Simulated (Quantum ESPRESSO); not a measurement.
The system is CaC2, space group R-3m.

It takes space group R-3m (No. 166, trigonal). Conventional cell: a = 3.769 Å, b = 3.769 Å, c = 11.567 Å, α = 90.00°, β = 90.00°, γ = 120.00°. Nearest to Ca lie 6 C at 2.54 Å. Nearest to C lie 1 C at 1.25 Å and 3 Ca at 2.54 Å. Farther neighbours are not listed.

```
Ca C
1.0
     1.88445    1.08799    3.85583
    -1.88445    1.08799    3.85583
     0.00000   -2.17598    3.85583
Ca C
1 2
Direct
  0.00000 0.00000 0.00000
  0.55392 0.55392 0.55392
  0.44608 0.44608 0.44608
```

Method: DFT LDA, scalar-relativistic, plane waves, PseudoDojo norm-conserving pseudopotentials (Quantum ESPRESSO 8.0 development, patched). Run with cutoff 82 Ry, 6×6×6 k-mesh, fixed occupations, acoustic sum rule “crystal”.

**Question.** Predict the static dielectric tensor (ions relaxed, fixed cell).

With one main axis (trigonal system), two principal values must be equal and the third, along that axis, is free. The principal values of the static dielectric tensor (ions relaxed, fixed cell) are 7.98, 7.98 and 11.84.

Static dielectric tensor (ions relaxed, fixed cell):

```
 7.98  0.00  0.00
 0.00  7.98  0.00
 0.00  0.00 11.84
```

Wall times in the study that this comes from, which may hold more runs than are used here (LDA, CaC2, 3 atoms, k-mesh 6×6×6, cutoff 82 Ry), on shared hosts:

| program | run | hardware | wall time |
| --- | --- | --- | --- |
| Quantum ESPRESSO's pw.x | SCF | 4 MPI ranks of Intel Xeon Platinum 8488C (Sapphire Rapids) | 9.8 s |
| Quantum ESPRESSO's ph.x | phonons by linear response | 4 MPI ranks of Intel Xeon Platinum 8488C (Sapphire Rapids) | 8.5 min |
| Quantum ESPRESSO's dynmat.x | zone-centre modes, IR and Raman | 1 thread of Intel Xeon Platinum 8488C (Sapphire Rapids) | 0.66 s |

Each time is that of one step. Some steps read the files of earlier runs, which need not all be listed here.

[Host names and launcher messages were left out of these logs when they were recorded.]

[Logs are printed without paths, hosts, clocks, repeated set-up lines and the standing remarks that a program may print on its own settings, such as how far it seeks lower states.]

[Hosts, paths, dates, database ids (printed as entryN), source tags and the programs' standing remarks are cut or masked in the printed files.]
